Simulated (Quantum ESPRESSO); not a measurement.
## Phonon transport in RbCl (Fm-3m) with pw.x and phono3py

How well does the lattice of RbCl conduct heat, and how do the transport settings change the answer?

Measurements to reproduce:
- thermal conductivity 2.8 W/m/K near room temperature (given in “Combining the AFLOW GIBBS and Elastic Libraries to efficiently and robustly screen thermo-mechanical properties of solids”, 2017, arXiv:1611.05714)

Program: Quantum ESPRESSO 7.5. Level of theory: DFT PBE, scalar-relativistic, plane waves, GBRV ultrasoft pseudopotentials. Results are calculated unless marked as measured.

The database entry behind the starting cell differs from later determinations by our own check (about 0.5 % short), so it need not match the best structure at ambient conditions.

**1. The starting structure**

It takes space group Fm-3m (No. 225, cubic). Conventional cell: a = 6.548 Å, b = 6.548 Å, c = 6.548 Å, α = 90.00°, β = 90.00°, γ = 90.00°. Rb has 6 Cl at 3.27 Å nearest. Nearest to Cl lie 6 Rb at 3.27 Å. Farther neighbours and most contacts between anions are not listed.

**2. Probe on a coarse mesh**

A cheap single point shows whether the cell is a metal or an insulator and how far it is from rest; that sets the k-mesh and the occupations of what follows.

Input file probe.in:

```
 &control
    calculation='scf',
    prefix='x',
    outdir='./tmp',
    pseudo_dir='./pseudo',
    tprnfor=.true.,
    tstress=.true.,
    verbosity='high',
 /
 &system
    ibrav=0,
    nat=2,
    ntyp=2,
    ecutwfc=40.0,
    ecutrho=240.0,
    occupations='smearing',
    smearing='gaussian',
    degauss=0.01,
 /
 &electrons
    conv_thr=1.0d-07,
    mixing_beta=0.7,
    electron_maxstep=100,
 /
ATOMIC_SPECIES
 Rb     85.4678  Rb.upf
 Cl     35.4500  Cl.upf
CELL_PARAMETERS angstrom
     0.000000000    3.274000000    3.274000000
     3.274000000    0.000000000    3.274000000
     3.274000000    3.274000000    0.000000000
ATOMIC_POSITIONS crystal
 Rb     0.000000000   0.000000000   0.000000000
 Cl     0.500000000   0.500000000   0.500000000
K_POINTS automatic
 6 6 6 0 0 0
```

On the command line:

```console
OMP_NUM_THREADS=1 mpirun -n 8 pw.x -nk 8 -in probe.in > probe.out
```

Output:

```text
Program PWSCF v.7.5

     This program is part of the open-source Quantum ESPRESSO suite
     for quantum simulation of materials; please cite
         "P. Giannozzi et al., J. Phys.:Condens. Matter 21 395502 (2009);
         "P. Giannozzi et al., J. Phys.:Condens. Matter 29 465901 (2017);
         "P. Giannozzi et al., J. Chem. Phys. 152 154105 (2020);
     in publications or presentations arising from this work. More details at

     Message from routine setup:
     using ibrav=0 with symmetry is DISCOURAGED, use correct ibrav instead

     G-vector sticks info
     --------------------
     sticks:   dense  smooth     PW     G-vecs:    dense   smooth      PW
     Sum        1261     847    253                29627    16361    2733

     Using Slab Decomposition

     bravais-lattice index     =            0
     lattice parameter (alat)  =       8.7497  a.u.
     unit-cell volume          =     473.6555 (a.u.)^3
     number of atoms/cell      =            2
     number of atomic types    =            2
     number of electrons       =        16.00
     number of Kohn-Sham states=           12
     kinetic-energy cutoff     =      40.0000  Ry
     charge density cutoff     =     240.0000  Ry
     scf convergence threshold =      1.0E-07
     mixing beta               =       0.7000
     number of iterations used =            8  plain     mixing
     Exchange-correlation=  SLA  PW   PBX  PBC
                           (   1   4   3   4   0   0   0)

     celldm(1)=   8.749687  celldm(2)=   0.000000  celldm(3)=   0.000000
     celldm(4)=   0.000000  celldm(5)=   0.000000  celldm(6)=   0.000000

     crystal axes: (cart. coord. in units of alat)
               a(1) = (   0.000000   0.707107   0.707107 )
               a(2) = (   0.707107   0.000000   0.707107 )
               a(3) = (   0.707107   0.707107   0.000000 )

     reciprocal axes: (cart. coord. in units 2 pi/alat)
               b(1) = ( -0.707107  0.707107  0.707107 )
               b(2) = (  0.707107 -0.707107  0.707107 )
               b(3) = (  0.707107  0.707107 -0.707107 )

     PseudoPot. # 1 for Rb read from file:
     ./pseudo/Rb.upf
     Pseudo is Ultrasoft + core correction, Zval =  9.0
     Using radial grid of  881 points,  6 beta functions with:
                l(1) =   0
                l(2) =   0
                l(3) =   1
                l(4) =   1
                l(5) =   2
                l(6) =   2
     Q(r) pseudized with  8 coefficients,  rinner =    1.900   1.900   1.900
                                                       1.900   1.900

     PseudoPot. # 2 for Cl read from file:
     ./pseudo/Cl.upf
     Pseudo is Ultrasoft + core correction, Zval =  7.0
     Using radial grid of  909 points,  6 beta functions with:
                l(1) =   0
                l(2) =   0
                l(3) =   1
                l(4) =   1
                l(5) =   2
                l(6) =   2
     Q(r) pseudized with  8 coefficients,  rinner =    1.300   1.300   1.300
                                                       1.300   1.300

     atomic species   valence    mass     pseudopotential
     Rb                9.00    85.46780     Rb( 1.00)
     Cl                7.00    35.45000     Cl( 1.00)

     48 Sym. Ops., with inversion, found

                                    s                        frac. trans.

      isym =  1     identity

 cryst.   s( 1) = (     1          0          0      )
                  (     0          1          0      )
                  (     0          0          1      )

 cart.    s( 1) = (  1.0000000 -0.0000000  0.0000000 )
                  ( -0.0000000  1.0000000  0.0000000 )
                  ( -0.0000000  0.0000000  1.0000000 )

      isym =  2     180 deg rotation - cart. axis [0,0,1]

 cryst.   s( 2) = (     0          1         -1      )
                  (     1          0         -1      )
                  (     0          0         -1      )

 cart.    s( 2) = ( -1.0000000  0.0000000  0.0000000 )
                  (  0.0000000 -1.0000000  0.0000000 )
                  (  0.0000000 -0.0000000  1.0000000 )

      isym =  3     180 deg rotation - cart. axis [0,1,0]

 cryst.   s( 3) = (     0         -1          1      )
                  (     0         -1          0      )
                  (     1         -1          0      )

 cart.    s( 3) = ( -1.0000000 -0.0000000 -0.0000000 )
                  (  0.0000000  1.0000000 -0.0000000 )
                  (  0.0000000  0.0000000 -1.0000000 )

      isym =  4     180 deg rotation - cart. axis [1,0,0]

 cryst.   s( 4) = (    -1          0          0      )
                  (    -1          0          1      )
                  (    -1          1          0      )

 cart.    s( 4) = (  1.0000000  0.0000000 -0.0000000 )
                  ( -0.0000000 -1.0000000 -0.0000000 )
                  ( -0.0000000 -0.0000000 -1.0000000 )

      isym =  5     180 deg rotation - cart. axis [1,1,0]

 cryst.   s( 5) = (    -1          0          1      )
[...]
cart.    s( 5) = ( -0.0000000  1.0000000 -0.0000000 )
[...]
isym =  6     180 deg rotation - cart. axis [1,-1,0]

 cryst.   s( 6) = (     0         -1          0      )
[...]
cart.    s( 6) = (  0.0000000 -1.0000000 -0.0000000 )
[...]
isym =  7      90 deg rotation - cart. axis [0,0,-1]

 cryst.   s( 7) = (     0          1          0      )
[...]
cart.    s( 7) = (  0.0000000  1.0000000  0.0000000 )
[...]
isym =  8      90 deg rotation - cart. axis [0,0,1]

 cryst.   s( 8) = (     1          0         -1      )
[...]
cart.    s( 8) = ( -0.0000000 -1.0000000  0.0000000 )
[...]
isym =  9     180 deg rotation - cart. axis [1,0,1]

 cryst.   s( 9) = (    -1          1          0      )
[...]
cart.    s( 9) = (  0.0000000  0.0000000  1.0000000 )
[...]
isym = 10     180 deg rotation - cart. axis [-1,0,1]

 cryst.   s(10) = (     0          0         -1      )
[...]
cart.    s(10) = ( -0.0000000  0.0000000 -1.0000000 )
[...]
isym = 11      90 deg rotation - cart. axis [0,1,0]

 cryst.   s(11) = (     0          0          1      )
[...]
cart.    s(11) = ( -0.0000000 -0.0000000  1.0000000 )
[...]
isym = 12      90 deg rotation - cart. axis [0,-1,0]

 cryst.   s(12) = (     1         -1          0      )
[...]
1.0000   1.0000   1.0000   1.0000   1.0000   1.0000   1.0000   1.0000
     0.0000   0.0000   0.0000   0.0000

          k = 0.2357 0.0000-0.0000 (  2017 PWs)   bands (ev):

   -22.7098 -10.8489  -6.7864  -6.7864  -6.7358   0.7892   1.1366   1.1366
     6.9600   8.5244   9.8897   9.8898

     occupation numbers
     1.0000   1.0000   1.0000   1.0000   1.0000   1.0000   1.0000   1.0000
     0.0000   0.0000   0.0000   0.0000

          k = 0.3536 0.1179-0.1179 (  2020 PWs)   bands (ev):

   -22.7028 -10.8602  -6.8029  -6.8000  -6.7660   0.5858   0.9870   1.0349
     7.9517   8.3668  10.6434  10.8368

     occupation numbers
     1.0000   1.0000   1.0000   1.0000   1.0000   1.0000   1.0000   1.0000
     0.0000   0.0000   0.0000   0.0000

          k =-0.2357-0.4714 0.4714 (  2018 PWs)   bands (ev):

   -22.6971 -10.8741  -6.8322  -6.7963  -6.7714   0.4640   0.8524   0.8888
     8.7465   9.1092  11.1389  11.5965

     occupation numbers
     1.0000   1.0000   1.0000   1.0000   1.0000   1.0000   1.0000   1.0000
     0.0000   0.0000   0.0000   0.0000

          k =-0.1179-0.3536 0.3536 (  2020 PWs)   bands (ev):

   -22.6984 -10.8768  -6.8518  -6.7731  -6.7437   0.4451   0.8400   0.9462
     8.7058   9.0308  10.7705  10.9605

     occupation numbers
     1.0000   1.0000   1.0000   1.0000   1.0000   1.0000   1.0000   1.0000
     0.0000   0.0000   0.0000   0.0000

          k = 0.0000-0.2357 0.2357 (  2023 PWs)   bands (ev):

[...]
occupation numbers
[...]
k = 0.4714 0.0000-0.0000 (  2044 PWs)   bands (ev):

[...]
occupation numbers
[...]
k =-0.1179-0.5893 0.5893 (  2028 PWs)   bands (ev):

[...]
occupation numbers
[...]
k =-0.0000-0.4714 0.4714 (  2015 PWs)   bands (ev):

[...]
occupation numbers
[...]
k =-0.7071 0.0000 0.0000 (  2044 PWs)   bands (ev):

   -22.6935 -10.7858  -7.0317  -6.8665  -6.8665   0.8595   1.0764   1.0764
     7.3749   9.3110  10.9719  11.2553

     occupation numbers
     1.0000   1.0000   1.0000   1.0000   1.0000   1.0000   1.0000   1.0000
     0.0000   0.0000   0.0000   0.0000

          k =-0.2357-0.4714 0.7071 (  2026 PWs)   bands (ev):

   -22.6973 -10.8481  -6.8775  -6.8503  -6.7643   0.5936   0.8859   1.0187
     8.3429   8.7733  10.8520  11.4701

     occupation numbers
     1.0000   1.0000   1.0000   1.0000   1.0000   1.0000   1.0000   1.0000
     0.0000   0.0000   0.0000   0.0000

          k =-0.1179-0.3536 0.5893 (  2030 PWs)   bands (ev):

   -22.6945 -10.8416  -6.9066  -6.8988  -6.7485   0.6229   0.9029   0.9118
     8.9060   8.9737  10.7936  10.8538

     occupation numbers
     1.0000   1.0000   1.0000   1.0000   1.0000   1.0000   1.0000   1.0000
     0.0000   0.0000   0.0000   0.0000

          k =-0.7071 0.2357 0.0000 (  2030 PWs)   bands (ev):

   -22.6933 -10.8120  -6.9907  -6.9081  -6.7766   0.8084   0.8937   0.9994
     8.0851   9.7762  10.0572  11.0818

     occupation numbers
     1.0000   1.0000   1.0000   1.0000   1.0000   1.0000   1.0000   1.0000
     0.0000   0.0000   0.0000   0.0000

     the Fermi energy is     3.7778 ev

!    total energy              =     -86.73450287 Ry
     estimated scf accuracy    <       0.00000004 Ry
     smearing contrib. (-TS)   =      -0.00000000 Ry
     internal energy E=F+TS    =     -86.73450287 Ry

     The total energy is F=E-TS. E is the sum of the following terms:
     one-electron contribution =     -20.41474122 Ry
     hartree contribution      =      15.58650373 Ry
     xc contribution           =     -22.64145534 Ry
     ewald contribution        =     -59.26481005 Ry

     convergence has been achieved in   6 iterations

     negative rho (up, down):  8.658E-02 0.000E+00

     Forces acting on atoms (cartesian axes, Ry/au):

     atom    1 type  1   force =     0.00000000   -0.00000000    0.00000000
     atom    2 type  2   force =    -0.00000000   -0.00000000    0.00000000
     The non-local contrib.  to forces
     atom    1 type  1   force =     0.00000000    0.00000000    0.00000000
     atom    2 type  2   force =     0.00000000    0.00000000    0.00000000
     The ionic contribution  to forces
     atom    1 type  1   force =    -0.00000000   -0.00000000   -0.00000000
     atom    2 type  2   force =    -0.00000000    0.00000000   -0.00000000
     The local contribution  to forces
     atom    1 type  1   force =     0.00000000    0.00000000    0.00000000
     atom    2 type  2   force =     0.00000000    0.00000000    0.00000000
     The core correction contribution to forces
     atom    1 type  1   force =    -0.00000000    0.00000000    0.00000000
     atom    2 type  2   force =     0.00000000   -0.00000000    0.00000000
     The Hubbard contrib.    to forces
     atom    1 type  1   force =     0.00000000    0.00000000    0.00000000
     atom    2 type  2   force =     0.00000000    0.00000000    0.00000000
     The SCF correction term to forces
     atom    1 type  1   force =    -0.00000000    0.00000000    0.00000000
     atom    2 type  2   force =    -0.00000000    0.00000000    0.00000000

     Total force =     0.000000     Total SCF correction =     0.000000

     Computing stress (Cartesian axis) and pressure

     negative rho (up, down):  8.658E-02 0.000E+00
          total   stress  (Ry/bohr**3)                   (kbar)     P=       11.46
   0.00007789  -0.00000000  -0.00000000           11.46       -0.00       -0.00
  -0.00000000   0.00007789  -0.00000000           -0.00       11.46       -0.00
  -0.00000000  -0.00000000   0.00007789           -0.00       -0.00       11.46

     kinetic stress (kbar)   5834.88      0.00      0.00
                               -0.00   5834.88      0.00
                               -0.00      0.00   5834.88

     local   stress (kbar)  -4433.60      0.00      0.00
                                0.00  -4433.60     -0.00
                                0.00     -0.00  -4433.60

     nonloc. stress (kbar)   4896.79     -0.00     -0.00
                               -0.00   4896.79     -0.00
                               -0.00     -0.00   4896.79

     hartree stress (kbar)   1613.59     -0.00      0.00
                               -0.00   1613.59      0.00
                                0.00      0.00   1613.59

     exc-cor stress (kbar)   1248.60      0.00     -0.00
                                0.00   1248.60     -0.00
                               -0.00     -0.00   1248.60

     corecor stress (kbar)  -3013.43     -0.00     -0.00
                               -0.00  -3013.43      0.00
                               -0.00      0.00  -3013.43

     ewald   stress (kbar)  -6135.37      0.00      0.00
                                0.00  -6135.37      0.00
                                0.00      0.00  -6135.37

     hubbard stress (kbar)      0.00      0.00      0.00
                                0.00      0.00      0.00
                                0.00      0.00      0.00

     DFT-D   stress (kbar)      0.00      0.00      0.00
[...]
XDM     stress (kbar)      0.00      0.00      0.00
[...]
dft-nl  stress (kbar)      0.00      0.00      0.00
                                0.00      0.00      0.00
                                0.00      0.00      0.00

     TS-vdW  stress (kbar)      0.00      0.00      0.00
                                0.00      0.00      0.00
                                0.00      0.00      0.00

     MDB     stress (kbar)      0.00      0.00      0.00
                                0.00      0.00      0.00
                                0.00      0.00      0.00

     3D-RISM stress (kbar)      0.00      0.00      0.00
                                0.00      0.00      0.00
                                0.00      0.00      0.00

     Writing all to output data dir ./tmp/x.save/ :
     XML data file, charge density, pseudopotentials, collected wavefunctions

   JOB DONE.
```

It took 2.6 s on 8 MPI ranks of Arm Neoverse V1, shared host; 20 s of CPU time.

Numbers from this step:

```yaml
volume_per_atom: 35.09 Å³
pressure: 1.146 GPa
gap_on_the_k_mesh: 5.051 eV
```

The start is under 1.1 GPa at this level and looks like an insulator or semiconductor on this mesh.

(Continued in part 2 of 5.)

[Logs are printed without paths, hosts, clocks, repeated set-up lines and the standing remarks that a program may print on its own settings, such as how far it seeks lower states.]

[Hosts, paths, dates, database ids (printed as entryN), source tags and the programs' standing remarks are cut or masked in the printed files.]

[A step with changed settings may run another functional than the one named; its input shows which.]

[Of the runs on displaced cells, only some may be shown.]
